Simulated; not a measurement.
Entries from a set of simulations; values are calculated unless marked as measured.

### A ladder of settings on glassy Na2MgSi3O8 (182 atoms)

The cell holds 182 atoms: 13 Mg, 26 Na, 104 O and 39 Si. Its edges and angles: a = 13.325 Å, b = 13.325 Å, c = 13.325 Å, α = 90.0°, β = 90.0°, γ = 90.0°. 182 atoms (13 Mg, 26 Na, 104 O, 39 Si) placed at random at 2.58 g/cm^3, melted at 4500 K for 20 ps at fixed volume with the Morse and Coulomb pair potential with partial charges (Pedone, Malavasi, Menziani, Cormack and Segre, J. Phys. Chem. B 110, 11780 (2006)). Quenched from 4500 K to 300 K at 20 K/ps and fixed volume, held 5 ps.

```yaml
method: Kohn-Sham DFT, PBE, PAW (set soft_2), plane waves (and 3 further levels or steps)
program: unnamed code
settings_of_one_run: cutoff 420 eV, 1×1×1 k-mesh, Gaussian occupations, smearing width 0.025 eV, threads 8, repeats 1×1×1
cost: 6 runs, 2.4 min in all on 8 threads of Intel Xeon 6975P-C (Granite Rapids), shared host (the runs of this entry)
notes: One k-point samples the zone, so gaps and level spacings can miss the band edges. Between filled and empty levels lie 1.78 eV (at Γ alone); a semilocal functional tends to put such gaps too low. In a disordered cell it changes from sample to sample, and tail or defect levels can set it. The pressure of 4.9 GPa is that of one thermal frame, in which the classical model’s bond lengths enter as well as the volume, without the kinetic term.
free_energy_per_atom: -811.2462 eV/atom
pressure: 4.941 GPa
r_m_s_force_component: 1.305 eV/Å
spacing_of_highest_filled_and_lowest_empty_level: 1.777 eV
wall_time_of_the_6_dft_runs: 2.4 min
```

No finished run tests a higher cutoff or a denser k-mesh on its own, so convergence there is open. Of the numerical variants, scf.mixing.preconditioner = "ldos" (9.0e-4 %) and cutoff 350 eV (0.55 %) stay within 1 % of the reference. Dispersion D4 (0.92 %) is in doubt, since the dispersion model switches parameters near this geometry. Among the changes of functional, dispersion, potentials or spin set against this reference that can be judged, functional r2SCAN (500 eV) moves the forces most, by 140 meV/Å r.m.s. (11 %). Left aside here: dispersion D4 (12 meV/Å).

[Logs are printed without paths, hosts, clocks, repeated set-up lines and the standing remarks that a program may print on its own settings, such as how far it seeks lower states.]

[Hosts, paths, dates, database ids (printed as entryN), source tags and the programs' standing remarks are cut or masked in the printed files.]
